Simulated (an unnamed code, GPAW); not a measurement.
# Second-order optical response of WS2 (model structure)

How strongly does WS2 (model structure) double the frequency of light? The structure is a model built here, which may or may not match a known phase. The cell is first relaxed with the unnamed code.

Program: GPAW 26.7.0. Level of theory: DFT, PBE, plane-wave PAW (GPAW data sets), scalar-relativistic, independent-particle second-harmonic generation. Results are calculated unless marked as measured.

### Step 1. Set-up

The cell holds 3 atoms: 1 W and 2 S. Cell: a = 3.223 Å, b = 3.223 Å, c = 30.084 Å, α = 90.0°, β = 90.0°, γ = 60.0°. All Mo replaced by W in a single layer of MoS2. Vacuum lies along c. The height across the vacuum is the one that the program set for its solve, not the one typed.

### Step 2. Relaxation

The structure was built or cut out here, so it is relaxed before any spectrum is computed.

This step: DFT, PBE, plane-wave PAW, default files, scalar-relativistic, relaxation (unnamed code).

File input.yaml:

```yaml
crystal:
  lattice:
    - [3.22250549, 0.0, 0.0]
    - [1.61125275, 2.79077163, 0.0]
    - [0.0, 0.0, 19.08115]
  atoms:
    - { symbol: W, position: [0.66666667, 0.66666667, 0.50016434] }
    - { symbol: S, position: [0.0, 0.0, 0.41766492] }
    - { symbol: S, position: [0.0, 0.0, 0.58233508] }
  periodic: [true, true, false]
kpoints:
  mp_grid: { grid: [8, 8, 1] }
scf:
  occupations: { method: fermi_dirac, width: 0.05 }
hamiltonian:
  xc: pbe
output:
  forces: true
  stress: true
relax:
  f_tol: 0.02
  max_steps: 50
  cell: {}
```

On the command line:

```sh
dft run input.yaml --threads 1 --pin off --max-ram 4096MiB --backend cpu --events-out ev --progress --plain --runs-dir out
```

Numbers of over 12 decimals in the logs are rounded to 6 here.

The program printed:

```text
[...]
cell:  # Å, volume = 264.8465 Å³
    - [3.188325, -2.8561323502782587e-9, 0]
    - [1.594163, 2.761171, 0]
    - [0, 0, 30.084192]
  atoms:
    - { symbol: W, position: [0.666667, 0.666667, 0.317164] }
    - { symbol: S, position: [-1.4181261072679084e-16, -9.670435294398151e-17, 0.264979] }
    - { symbol: S, position: [-1.418631389361507e-16, -9.662856062996788e-17, 0.369349] }
[key lines of the parts left out:]
SCF converged after 10 iterations
Free energy (F): -12191.436812 eV
Fermi energy:    -4.745328 eV
P = ½ c Tr σ = -0.0153 N/m
```

Run time: 16 s. Hardware: 1 thread of Arm Neoverse V2, shared host; peak memory 0.41 GiB.

With the open boundary the program solves in a cell lengthened to 30.1 Å along the normal; volumes below are of that cell.

Step by step:

```
step  energy less that of the first step (eV)  largest force component (eV/Å)  volume (Å³)
   1                                   0.0000                          0.2759       270.56
   2                                  -0.0135                          0.0406       262.85
   3                                  -0.0146                          0.0178       264.85
  4*                                  -0.0144                          0.0179       264.85
```

Relaxation steps marked * repeat the geometry before them on a plane-wave basis chosen anew for their cell, so energy and pressure can jump there.

The run keeps the 6 symmetry operations that it works with, so distortions that break them were not tested.

```
cell as run  before  after  change
      a (Å)   3.223  3.188  -1.1 %
      b (Å)   3.223  3.188  -1.1 %
```

Final coordinates:

```xyz
3
Lattice="3.1883 0.0000 0.0000 1.5942 2.7612 0.0000 0.0000 0.0000 30.0842" Properties=species:S:1:pos:R:3
W     3.1883    1.8408    9.5416
S     0.0000    0.0000    7.9717
S     0.0000    0.0000   11.1116
```

The relaxation ends with a largest force component of 0.018 eV/Å.

### Step 3. Ground state

First the ground state: is it a metal or has it a gap?

This step: DFT, PBE, plane-wave PAW (GPAW data sets), scalar-relativistic, ground state (GPAW 26.7.0).

The cell differs from the one that the last finished run ended in (c 30.084 → 19.081 Å).

File gs.py:

```python
from ase import Atoms
from ase.dft.bandgap import bandgap
from gpaw import GPAW, PW, FermiDirac

atoms = Atoms(['W', 'S', 'S'],
              cell=[[3.18832528, 0.00000000, 0.00000000],
                    [1.59416264, 2.76117068, 0.00000000],
                    [0.00000000, 0.00000000, 19.08115000]],
              scaled_positions=[[0.66666667, 0.66666667, 0.50000035],
                                [1.00000000, 1.00000000, 0.41772257],
                                [1.00000000, 1.00000000, 0.58227743]],
              pbc=[True, True, False])
atoms.calc = GPAW(mode=PW(400), xc='PBE', kpts={'size': (8, 8, 1), 'gamma': True},
                  occupations=FermiDirac(0.05), maxiter=150, txt='gs.txt')
print('energy (eV)', atoms.get_potential_energy())
print('Fermi level (eV)', atoms.calc.get_fermi_level())
print('valence electrons', atoms.calc.get_number_of_electrons())
print('gap (eV)', bandgap(atoms.calc, output=None)[0])
print('direct gap (eV)', bandgap(atoms.calc, direct=True, output=None)[0])
atoms.calc.write('gs.gpw')
```

On the command line:

```sh
OMP_NUM_THREADS=1 python gs.py
```

The program printed:

```text
__  _  _
 | _ |_)|_||  |
 |__||  | ||/\| - 26.7.0

Versions:
  Python: 3.12.14
  ASE:    3.29.0
  Numpy:  2.5.5
  Scipy:  1.18.1
  Libxc:  7.0.0

Input parameters:
  mode=PW(ecut=400.0),
  kpts=MonkhorstPack(size=(8, 8, 1), gamma=True),
  maxiter=150,
  occupations=Occupations(name='fermi-dirac', width=0.05, fixmagmom=False),
  xc=XC(name='PBE')

Diagonalizing LCAO Hamiltonian
Converting LCAO to pw mode

            S

[...]
|         18 |         4.110 |     0.000 |
|         19 |         4.246 |     0.000 |

Gap: 2.095 eV
Transition (v -> c):
  (s=0, k=0, n=12, [0.00, 0.00, 0.00]) -> (s=0, k=9, n=13, [0.25, -0.38, 0.00])
Direct/indirect transitions are different
Direct gap: 2.248 eV
Transition at: (s=0, k=9, n=12, [0.25, -0.38, 0.00])
vacuum-level: 4.413  # V

--- standard output ---
energy (eV) -22.230060
Fermi level (eV) -0.346126
valence electrons 26.0
gap (eV) 2.095050
direct gap (eV) 2.248109
[key lines of the parts left out:]
Converged in 14 steps
Free energy:     -22.230060
dipole moment: (33.956166, 19.604601, 0.000022)  # |e|*Ang
```

This step gave:

* energy: -22.23 eV
* Fermi energy: -0.3461 eV
* gap on the k-mesh: 2.095 eV
* direct gap on the mesh: 2.248 eV
* electrons: 26

There is a gap, 2.10 eV on this mesh (points off the mesh can give less).

### Step 4. Momentum matrix elements

First the matrix elements, on the mesh without point-group folding.

This step: DFT, PBE, plane-wave PAW (GPAW data sets), scalar-relativistic, bands at fixed density, momentum matrix elements (GPAW 26.7.0).

File nlo.py:

```python
from ase.dft.bandgap import bandgap
from gpaw import GPAW, FermiDirac
from gpaw.nlopt.matrixel import make_nlodata

calc = GPAW('gs.gpw').fixed_density(kpts={'size': (24, 24, 1), 'gamma': True}, nbands=32, convergence={'bands': 26},
                                    occupations=FermiDirac(0.001), symmetry={'point_group': False, 'time_reversal': True}, txt='nlo.txt')
print('gap (eV)', bandgap(calc, output=None)[0])
print('direct gap (eV)', bandgap(calc, direct=True, output=None)[0])
calc.write('nlo.gpw', mode='all')
make_nlodata('nlo.gpw', ni=0, nf=26).write('mml.npz')
```

On the command line:

```sh
OMP_NUM_THREADS=1 python nlo.py
```

The program printed:

```text
Diagonalizing LCAO Hamiltonian
Converting LCAO to pw mode
convergence criteria:
- Maximum integral of absolute [eigenst]ate change: 4e-08 eV^2 / valence electron
maximum number of iterations: 150

SCF iterations
|iter     |      energy | eigst |  dens |
|iter:   1||             | +2.09 |       |
|iter:   2||             | +0.89 |       |
|iter:   3||             | -0.37 |       |
[...]
|iter:  10||             | -6.71 |       |
|iter:  11||             | -7.32 |       |
|iter:  12||             | -7.84c|       |
SCF steps: 12
  __  _  _
 | _ |_)|_||  |
[...]
--------------------------------------------------------------------
Compute the momentum matrix elements:        10.435     0.007   0.1% |
 Contribution from PAW corrections:           2.286     2.286  21.9% |--------|
 Contribution from pseudo wave functions:     8.142     8.142  78.0% |------------------------------|
Get energies and fermi levels:                0.000     0.000   0.0% |
Other:                                        0.000     0.000   0.0% |
--------------------------------------------------------------------
Total:                                                 10.435 100.0%
```

Read-outs, printed or worked out from the files:

```
direct gap on the mesh : 1.801 eV
```

### Step 5. Second-harmonic generation

The second-order response, which needs sums over three bands.

This step: DFT, PBE, plane-wave PAW (GPAW data sets), scalar-relativistic, independent-particle second-harmonic generation (GPAW 26.7.0).

File shg.py:

```python
import numpy as np
from gpaw.mpi import world
from gpaw.nlopt.basic import NLOData
from gpaw.nlopt.shg import get_shg

nlodata = NLOData.load('mml.npz', comm=world)
w = np.linspace(0.05, 6, 121)
for pol in ['xxy', 'xxz', 'zxx', 'zzz']:
    x = get_shg(nlodata, freqs=w, eta=0.05, pol=pol, eshift=0.5, gauge='lg', out_name=f'shg_{pol}.npy')
    np.savetxt(f'shg_{pol}.txt', np.c_[w, x[1].real * 1e12, x[1].imag * 1e12], fmt='%.5g', header='eV, Re and Im chi(2) in pm/V')
```

On the command line:

```sh
OMP_NUM_THREADS=1 python shg.py
```

The program printed:

```text

--- standard output ---
Calculating SHG spectrum (in 1 cores).
Calculation in the lg gauge for element xxy.
[...]
```

This step gave:

- largest chi(2) component at low energy: 59.48 nm pm/V
- largest chi(2) at a resonance: 551.5 nm pm/V

The |χ(2)(−2ω;ω,ω)| by pump photon energy; values in nm pm/V:

```
pump photon energy (eV)   xxy      xxz      zxx      zzz
                    0.5  70.9   4.0e-4   8.3e-4   7.6e-4
                    1.0   150   4.2e-4  0.00118   8.6e-4
                    1.5   228  0.00576  0.00119   9.2e-4
                    2.0   170   0.0150  0.00440  0.00154
                    2.5   445  0.00682   0.0157  0.00512
                    3.0   190  0.00536   0.0210  0.00900
                    3.5   514  0.00398   0.0396  0.00576
                    4.0   268  0.00732   0.0177  0.00721
                    4.5   176  0.00891   0.0381  0.00480
                    5.0   181  0.00163   0.0111  0.00453
                    5.5  71.5  0.00574  0.00450  0.00260
                    6.0  36.2  0.00234  0.00357  0.00491
```

### Step 6. What came out

| Property | Result |
| --- | --- |
| largest chi(2) component at low energy (second-harmonic generation, xxy, scissors 0.5 eV) | 59.5 nm pm/V |

The largest component at low energy is 59.5 nm pm/V with a scissors shift of 0.5 eV; the highest resonance of the components run reaches 552 nm pm/V on the program's fine grid, a height that hangs on mesh and broadening. Heights and fine structure depend on the k-mesh and the broadening typed. These are independent-particle sums without local fields or excitons; the scissors shift is typed, and χ(2) falls as the gap grows. The scripts print values over the cell's volume; the tables give them times the cell height, 1.91 nm. Spin-orbit coupling is left out although heavy atoms are present. Besides steps told in other documents, this task had 1 step that the program refused or didn't finish and 2 runs with a known fault of program or setting; those not told in a step above aren't shown.

[Machine, clock and banner lines and Python warnings are left out of the logs.]

[Logs are printed without paths, hosts, clocks, repeated set-up lines and the standing remarks that a program may print on its own settings, such as how far it seeks lower states.]

[Hosts, paths, dates, database ids (printed as entryN), source tags and the programs' standing remarks are cut or masked in the printed files.]
